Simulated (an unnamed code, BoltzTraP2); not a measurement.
# Carriers in Ga2AsP

Wanted: the gap, valleys, effective masses and constant-relaxation-time transport of Ga2AsP.

Main program and level: unnamed code; DFT PBEsol, scalar-relativistic, plane waves, PAW.

Report form: the programs' logs are mostly left out.

## Step 1: Set-up

It takes space group R3m (No. 160, trigonal). The conventional cell has a = 3.930 Å, b = 3.930 Å, c = 19.252 Å, α = 90.00°, β = 90.00°, γ = 120.00°. Ga has 3 P at 2.39 Å and 1 As at 2.45 Å nearest. Nearest to Ga lie 1 P at 2.36 Å and 3 As at 2.42 Å. Nearest to P lie 4 Ga at 2.36 to 2.39 Å. As has 4 Ga at 2.42 to 2.45 Å nearest. Farther neighbours are not listed.

## Step 2: A first look on a coarse mesh

A cheap first run: it tells metal from semiconductor and sets the mesh and the occupations of what follows.

input.yaml reads:

```yaml
crystal:
  lattice:
    - [1.965109, 1.134556, 6.417265]
    - [-1.965109, 1.134556, 6.417265]
    - [0.0, -2.269113, 6.417265]
  atoms:
    - { symbol: Ga, position: [0.002444, 0.002444, 0.002444] }
    - { symbol: Ga, position: [0.497509, 0.497509, 0.497509] }
    - { symbol: P, position: [0.37498, 0.37498, 0.37498] }
    - { symbol: As, position: [0.875067, 0.875067, 0.875067] }
kpoints:
  mp_grid: { grid: [6, 6, 6] }
hamiltonian:
  xc: pbesol
scf:
  occupations: { method: gaussian, width: 0.1 }
output:
  forces: true
  stress: true
  eigenvalues: true
```

The run is started by

```
$ dft run input.yaml --threads 2 --pin off --max-ram 5120MiB --backend cpu --events-out ev --progress --plain --runs-dir out
```

Wall time 3.7 s (2 threads of Intel Xeon Platinum 8488C (Sapphire Rapids), shared host); peak memory 0.42 GiB.

Numbers from this step:

* free energy: -13040.8562 eV
* pressure: -0.4079 GPa
* energy per atom: -3260.2140 eV
* volume per atom: 21.46 Å³
* VBM k: 0, 0, 0
* CBM k: 0, 0, 0
* gap on the ground-state mesh: 0.9249 eV
* direct gap on the ground-state mesh: 0.9249 eV

The cell starts near rest (-0.4 GPa), and the mesh shows a gap of 0.92 eV.

## Step 3: Relaxation

Band edges move by tens of meV for each per cent of volume, so cell and ions are relaxed before anything is read from the bands.

input.yaml, the sections that differ from step 2:

```yaml
kpoints:
  mp_grid: { grid: [9, 9, 9] }
scf:
  occupations: { method: gaussian, width: 0.02 }
output:
  forces: true
  stress: true
  eigenvalues: true
  write_density: true
  write_potential: true
  elf: true
  volumetric_format: npy
relax:
  adjacent_minimum: "off"
  f_tol: 0.005
  max_steps: 80
  cell: { stress_tol: 0.05 }
# crystal, hamiltonian: as in step 2
```

Wall time 29 s (2 threads); peak memory 0.55 GiB; 57 s of CPU time.

Relaxation path:

```
step  energy less that of the first step (eV)  largest force component (eV/Å)  pressure (GPa)  volume (Å³)
   1                                   0.0000                          0.0237           -0.41        85.84
   2                                  -0.0007                          0.0071           -0.09        85.48
   3                                  -0.0008                          0.0013            0.00        85.37
  4*                                  -0.0007                          0.0013            0.00        85.37
```

Relaxation steps marked * repeat the geometry before them on a plane-wave basis chosen anew for their cell, so energy and pressure can jump there.

Forces are held to the 6 operations that the run works with; a distortion that breaks them can't arise in this run.

```csv
"conventional cell, symmetrised",before,after,change
a (Å),3.930,3.922,-0.2 %
b (Å),3.930,3.922,-0.2 %
c (Å),19.252,19.224,-0.1 %
volume (Å³/atom),21.46,21.34,-0.5 %
```

Final coordinates:

```cif
data_structure
_symmetry_space_group_name_H-M 'P 1'
_symmetry_Int_Tables_number 1
_cell_length_a 6.7964
_cell_length_b 6.7964
_cell_length_c 6.7964
_cell_angle_alpha 33.542
_cell_angle_beta 33.542
_cell_angle_gamma 33.542
_cell_volume 85.37
loop_
_atom_site_label
_atom_site_type_symbol
_atom_site_fract_x
_atom_site_fract_y
_atom_site_fract_z
_atom_site_occupancy
Ga1 Ga 0.00250 0.00250 0.00250 1
Ga2 Ga 0.49743 0.49743 0.49743 1
P3 P 0.37489 0.37489 0.37489 1
As4 As 0.87519 0.87519 0.87519 1
```

This step gave:

- free energy: -13040.8771 eV
- pressure: 0.003972 GPa
- energy per atom: -3260.2193 eV
- volume per atom: 21.34 Å³
- gap on the ground-state mesh: 0.9560 eV
- direct gap on the ground-state mesh: 0.9560 eV

ELF in the ac plane of the conventional cell at fractional y = 0.000, with atoms of Ga and P and As within 0.2 Å of it. It is the smooth field of the valence electrons, not physical close to the nuclei.

Values, 24 rows by 14 columns, each cell a mean:
```
0.14 0.14 0.22 0.35 0.54 0.65 0.65 0.64 0.66 0.62 0.46 0.29 0.19 0.12
0.19 0.20 0.24 0.33 0.43 0.50 0.52 0.53 0.52 0.48 0.40 0.29 0.22 0.20
0.03 0.04 0.06 0.10 0.16 0.23 0.28 0.29 0.26 0.20 0.13 0.08 0.05 0.04
0.02 0.04 0.10 0.20 0.32 0.39 0.41 0.42 0.41 0.37 0.27 0.15 0.07 0.03
0.03 0.06 0.16 0.35 0.54 0.65 0.69 0.70 0.68 0.62 0.46 0.25 0.11 0.04
0.02 0.04 0.09 0.22 0.39 0.53 0.60 0.62 0.58 0.48 0.32 0.15 0.06 0.03
0.08 0.08 0.08 0.10 0.16 0.24 0.31 0.32 0.29 0.21 0.13 0.09 0.08 0.08
0.57 0.58 0.56 0.49 0.38 0.29 0.24 0.23 0.25 0.32 0.44 0.53 0.57 0.57
0.19 0.40 0.73 0.82 0.71 0.49 0.30 0.26 0.37 0.58 0.78 0.81 0.60 0.27
0.46 0.54 0.70 0.71 0.57 0.35 0.18 0.14 0.23 0.44 0.65 0.74 0.65 0.49
0.57 0.56 0.53 0.43 0.27 0.13 0.06 0.05 0.08 0.18 0.34 0.48 0.54 0.57
0.13 0.11 0.20 0.27 0.33 0.36 0.34 0.33 0.35 0.36 0.30 0.25 0.16 0.10
0.15 0.17 0.25 0.38 0.55 0.62 0.60 0.59 0.61 0.61 0.48 0.32 0.22 0.15
0.19 0.20 0.24 0.33 0.43 0.49 0.51 0.51 0.50 0.47 0.40 0.30 0.23 0.19
0.03 0.03 0.05 0.10 0.16 0.23 0.28 0.29 0.27 0.21 0.14 0.08 0.04 0.03
0.02 0.03 0.08 0.18 0.29 0.37 0.40 0.41 0.39 0.34 0.24 0.13 0.06 0.02
0.03 0.05 0.14 0.33 0.55 0.67 0.73 0.74 0.71 0.63 0.46 0.24 0.10 0.04
0.02 0.03 0.08 0.21 0.39 0.55 0.64 0.67 0.61 0.49 0.31 0.14 0.05 0.02
0.09 0.09 0.09 0.11 0.16 0.23 0.29 0.31 0.27 0.20 0.13 0.10 0.09 0.09
0.50 0.51 0.52 0.49 0.40 0.31 0.25 0.24 0.27 0.35 0.45 0.51 0.51 0.50
0.30 0.39 0.58 0.69 0.66 0.50 0.32 0.28 0.39 0.57 0.69 0.65 0.50 0.33
0.41 0.48 0.59 0.62 0.53 0.35 0.18 0.14 0.24 0.43 0.59 0.62 0.56 0.44
0.57 0.56 0.53 0.44 0.28 0.13 0.06 0.05 0.08 0.18 0.35 0.49 0.55 0.57
0.17 0.13 0.21 0.26 0.31 0.34 0.32 0.32 0.33 0.33 0.29 0.25 0.18 0.12
```
Columns run along a (3.9 Å), rows up along c (19.2 Å), edges of the conventional cell, whose origin can differ from the input's. Atoms in or near the plane, at fractional coordinates: Ga at (0.00, 0.00), Ga at (0.00, 0.50), P at (0.00, 0.63), As at (0.00, 0.12).

Electrostatic potential energy in the ac plane of the conventional cell at fractional y = 0.000, with atoms of Ga and P and As within 0.2 Å of it. With pseudopotentials it is smooth inside the atoms' cores, unlike the true potential.

Ten even steps from '_' (-16 eV) to '@' (12 eV), each cell a mean:
```
____::++%%%%%%%%%%%%##==..__
####%%@@@@%%%%%%%%@@@@%%%%##
@@@@@@@@@@@@@@@@@@@@@@@@@@@@
@@@@@@@@%%%%####%%%%@@@@@@@@
@@@@@@@@%%########%%@@@@@@@@
@@@@@@@@@@%%%%%%%%%%@@@@@@@@
@@@@@@@@@@@@@@@@@@@@@@@@@@@@
**##%%%%%%%%%%%%%%%%@@%%##**
____..++%%%%%%%%%%%%##--____
____::**%%@@@@@@@@@@%%==..__
==++##%%@@@@@@@@@@@@@@%%**++
____..==%%@@@@@@@@%%##--____
__..--**%%%%%%%%%%%%##==::..
%%%%%%@@@@%%%%%%%%%%@@@@%%%%
@@@@@@@@@@@@@@@@@@@@@@@@@@@@
@@@@@@@@@@%%%%##%%%%@@@@@@@@
@@@@@@@@%%%%######%%@@@@@@@@
@@@@@@@@@@%%%%%%%%@@@@@@@@@@
@@@@@@@@@@@@@@@@@@@@@@@@@@@@
****##%%%%%%%%##%%%%%%%%##**
%%**--==##%%%%%%%%%%**--==##
**++--++%%@@@@@@@@@@##====**
++**##%%@@@@@@@@@@@@@@%%**++
____..++%%@@@@@@@@%%##--____
```
Columns run along a (3.9 Å; values clipped at the 3rd and 97th percentile), rows up along c (19.2 Å), edges of the conventional cell, whose origin can differ from the input's. Atoms in or near the plane, at fractional coordinates: Ga at (0.00, 0.00), Ga at (0.00, 0.50), P at (0.00, 0.63), As at (0.00, 0.12).

Valence density in the ac plane of the conventional cell at fractional y = 0.000, with atoms of Ga and P and As within 0.2 Å of it. It is the smooth field of the valence electrons, not physical close to the nuclei.

Ten steps, logarithmic in the rise over the least value, from '_' (0 e/Å³) to '@' (23 e/Å³), each cell a mean:
```
%%**--::..............::++##
....______..........______..
____________________________
__________..........________
________....::::::....______
__________..........________
____________________________
..........__________........
..::::::............::::::::
::::::::..__________..::::::
::::....______________..::::
@@##==::..________....::++@@
##**--::..............::==##
__________..........________
____________________________
__________..........________
________....::::::....______
__________..........________
____________________________
::..........................
@@##==::............::--**%%
%%**==::..__________..::++##
::::....______________..::::
@@##--....__________..::++%%
```
Columns run along a (3.9 Å), rows up along c (19.2 Å), edges of the conventional cell, whose origin can differ from the input's. Atoms in or near the plane, at fractional coordinates: Ga at (0.00, 0.00), Ga at (0.00, 0.50), P at (0.00, 0.63), As at (0.00, 0.12).

## Step 4: Tighter thresholds

The runs that follow take small differences, which need a base closer to rest than an ordinary relaxation gives.

input.yaml reads:

```yaml
crystal:
  lattice:
    - [1.9611088833, 1.1322465752, 6.4080537912]
    - [-1.9611088833, 1.1322465752, 6.4080537912]
    - [0.0, -2.2644936498, 6.408053703]
  atoms:
    - { symbol: Ga, position: [0.0024982906, 0.0024982906, 0.0024982906] }
    - { symbol: Ga, position: [0.4974280254, 0.4974280254, 0.4974280254] }
    - { symbol: P, position: [0.3748859362, 0.3748859362, 0.3748859362] }
    - { symbol: As, position: [0.8751877478, 0.8751877478, 0.8751877478] }
kpoints:
  mp_grid: { grid: [9, 9, 9] }
hamiltonian:
  xc: pbesol
scf:
  occupations: { method: fixed }
output:
  forces: true
  stress: true
  eigenvalues: true
relax:
  adjacent_minimum: "off"
  f_tol: 0.001
  max_steps: 60
  cell: { stress_tol: 0.01 }
```

Wall time 21 s (2 threads); peak memory 0.55 GiB.

Little changed from the start: no atom moved by 0.005 Å and no cell edge by 0.1 %.

Numbers from this step:

```yaml
pressure: 9.75e-4 GPa
gap_on_the_ground_state_mesh: 0.9554 eV
direct_gap_on_the_ground_state_mesh: 0.9554 eV
```

## Step 5: Band mesh and path

Transport needs the bands over the whole zone. They are solved at fixed density on 18×18×18 points, with empty bands.

input.yaml reads:

```yaml
crystal:
  lattice:
    - [1.961064327, 1.1322208506, 6.4085722417]
    - [-1.961064327, 1.1322208506, 6.4085722417]
    - [0.0, -2.2644422006, 6.4085721535]
  atoms:
    - { symbol: Ga, position: [0.002495738, 0.002495738, 0.002495738] }
    - { symbol: Ga, position: [0.4974230338, 0.4974230338, 0.4974230338] }
    - { symbol: P, position: [0.3748854151, 0.3748854151, 0.3748854151] }
    - { symbol: As, position: [0.8751958131, 0.8751958131, 0.8751958131] }
kpoints:
  mp_grid: { grid: [9, 9, 9] }
  band_path:
    path:
      - [[0.0, 0.0, 0.0], [-0.5, -0.5, -0.5], [-0.5, -0.18747554, -0.81252446]]
      - [[-0.18747554, 0.18747554, -0.5], [0.0, 0.0, -0.5], [0.0, 0.0, 0.0], [0.0, 0.34373777, -0.34373777]]
      - [[-0.34373777, 0.0, -0.65626223], [-0.5, 0.0, -0.5], [0.0, 0.0, 0.0]]
    npoints: 8
hamiltonian:
  xc: pbesol
scf:
  occupations: { method: gaussian, width: 0.01 }
  n_extra_bands: 10
output:
  eigenvalues: true
  boltztrap: { nscf_kmesh: [18, 18, 18] }
checkpoint:
  read: start.run
  write: ck
  compress: false
  write_wavefunctions: false
  write_every: 100000
```

Run time: 38 s. Hardware: 2 threads; peak memory 0.98 GiB.

Electronic bands along the path, in eV, zero at the Fermi level of the run; v1 is the highest filled band, c1 the lowest empty one:

| point | v4 | v3 | v2 | v1 | c1 | c2 | c3 | c4 |
| --- | --- | --- | --- | --- | --- | --- | --- | --- |
| Γ | -1.79 | -0.59 | -0.48 | -0.48 | 0.48 | 0.72 | 3.13 | 3.13 |
| halfway | -1.70 | -1.70 | -0.69 | -0.69 | 0.75 | 1.45 | 3.46 | 3.46 |
| T | -1.55 | -1.55 | -0.94 | -0.94 | 0.93 | 1.41 | 3.80 | 3.80 |
| halfway | -3.23 | -3.13 | -2.33 | -2.04 | 2.19 | 2.38 | 3.17 | 3.48 |
| H2 | -4.53 | -4.27 | -2.83 | -2.63 | 1.87 | 2.05 | 4.57 | 4.96 |
| jump to H0 | -4.53 | -4.27 | -2.83 | -2.63 | 1.87 | 2.05 | 4.57 | 4.96 |
| halfway | -4.37 | -4.20 | -3.06 | -2.85 | 2.98 | 3.41 | 3.70 | 4.12 |
| L | -3.93 | -3.79 | -2.86 | -2.39 | 1.44 | 1.91 | 4.15 | 4.22 |
| halfway | -3.97 | -2.42 | -1.74 | -1.62 | 1.78 | 2.25 | 3.02 | 4.69 |
| Γ | -1.79 | -0.59 | -0.48 | -0.48 | 0.48 | 0.72 | 3.13 | 3.13 |
| halfway | -4.28 | -3.21 | -2.72 | -1.13 | 2.29 | 3.13 | 3.71 | 4.14 |
| S0 | -4.68 | -4.18 | -2.96 | -2.60 | 1.61 | 3.02 | 3.69 | 4.88 |
| jump to S2 | -4.68 | -4.18 | -2.96 | -2.60 | 1.61 | 3.02 | 3.69 | 4.88 |
| halfway | -4.07 | -3.12 | -2.92 | -2.04 | 1.11 | 1.85 | 2.45 | 3.65 |
| F | -3.31 | -3.29 | -1.71 | -1.67 | 0.64 | 0.85 | 1.11 | 4.04 |
| halfway | -3.83 | -2.68 | -1.26 | -1.19 | 1.14 | 1.66 | 4.03 | 4.05 |
| Γ | -1.79 | -0.59 | -0.48 | -0.48 | 0.48 | 0.72 | 3.13 | 3.13 |

The path shows a direct gap of 0.96 eV (valence top at Γ, conduction bottom at Γ).

## Step 6: Effective masses

Central differences along 13 directions give the curvature at each extremum. Two step lengths are used, which the caption names.

input.yaml, the sections that differ from step 5:

```yaml
kpoints:
  mp_grid: { grid: [9, 9, 9] }
output:
  eigenvalues: true
  eigenstates:
    kpoints:
      - [0.0, 0.0, 0.0]
      - [0.002496905, -0.002496905, 0.0]
      - [0.001441588, 0.001441588, -0.002883177]
      - [0.008159648, 0.008159648, 0.008159647]
      - [0.002784935, -0.000746221, -0.002038714]
      - [0.000746221, -0.002784935, 0.002038714]
      - [0.00753532, 0.004004164, 0.005769742]
      - [-0.004004164, -0.00753532, -0.005769742]
      [... 151 more points cut here ...]
# crystal, hamiltonian, scf, checkpoint: as in step 5
```

The job ended after 16 s (2 threads; peak memory 0.55 GiB).

Numbers from this step:

```yaml
gap: 0.9554 eV
least_direct_gap_at_the_extrema: 0.9554 eV
```

Principal masses from central differences at 0.008 and 0.03 1/Å; none where several bands meet, where no mass tensor could be fitted or where the gap at the point is too small for a parabola. Band extrema:

| band | point | k1 | k2 | k3 | valleys in the zone | degeneracy | E - E_VBM (eV) | direct gap there (eV) | m1 (m_e) | m2 (m_e) | m3 (m_e) | DOS mass of one valley (m_e) | conductivity mass (m_e) | non-parabolicity (1/eV) |
| --- | --- | --- | --- | --- | --- | --- | --- | --- | --- | --- | --- | --- | --- | --- |
| conduction | Γ | 0 | 0 | 0 | 1 | 1 | 0.9554 | 0.9554 | 0.0753 | 0.0753 | 0.0878 | 0.0793 | 0.0791 | 1.8 |
| conduction | F | 0 | -0.5 | -0.5 | 3 | 1 | 1.114 | 2.306 | 0.121 | 0.125 | 1.26 | 0.268 | 0.177 | - |
| valence | Γ | 0 | 0 | 0 | 1 | 2 | 0 | 0.9554 | - | - | - | - | - | - |

Cartesian directions of the cell. Directional masses, by row:

```csv
band,point,branch from the edge,offset from the edge (eV),m along 100 (m_e),m along 010 (m_e),m along 001 (m_e),m along 110 (m_e),m along 101 (m_e),m along 011 (m_e),m along 111 (m_e)
conduction,Γ,1,0,0.0754,0.0754,0.0879,0.0754,0.0811,0.0811,0.0791
conduction,F,1,0,0.339,0.159,0.129,0.58,0.144,0.126,0.185
valence,Γ,1,0,0.489,0.489,0.895,0.489,0.69,1.88,0.418
valence,Γ,2,0,0.053,0.053,0.895,0.053,0.0997,0.0915,0.0817
valence,Γ,3,0.1129,0.805,0.784,0.0545,0.795,0.101,0.101,0.143
```

Band alignment, in eV, zero at the valence-band maximum:

```
              energy (eV)
conduction Γ         0.95
conduction F         1.11
   valence Γ         0.00
   valence Γ         0.00
   valence Γ        -0.11
```

The refined gap is 0.955 eV, within a few meV of the value on the ground-state mesh.

(Continued in part 2 of 2.)

[Launcher and loader lines and one remark on files are left out of these logs.]

[Logs are printed without paths, hosts, clocks, repeated set-up lines and the standing remarks that a program may print on its own settings, such as how far it seeks lower states.]

[Hosts, paths, dates, database ids (printed as entryN), source tags and the programs' standing remarks are cut or masked in the printed files.]
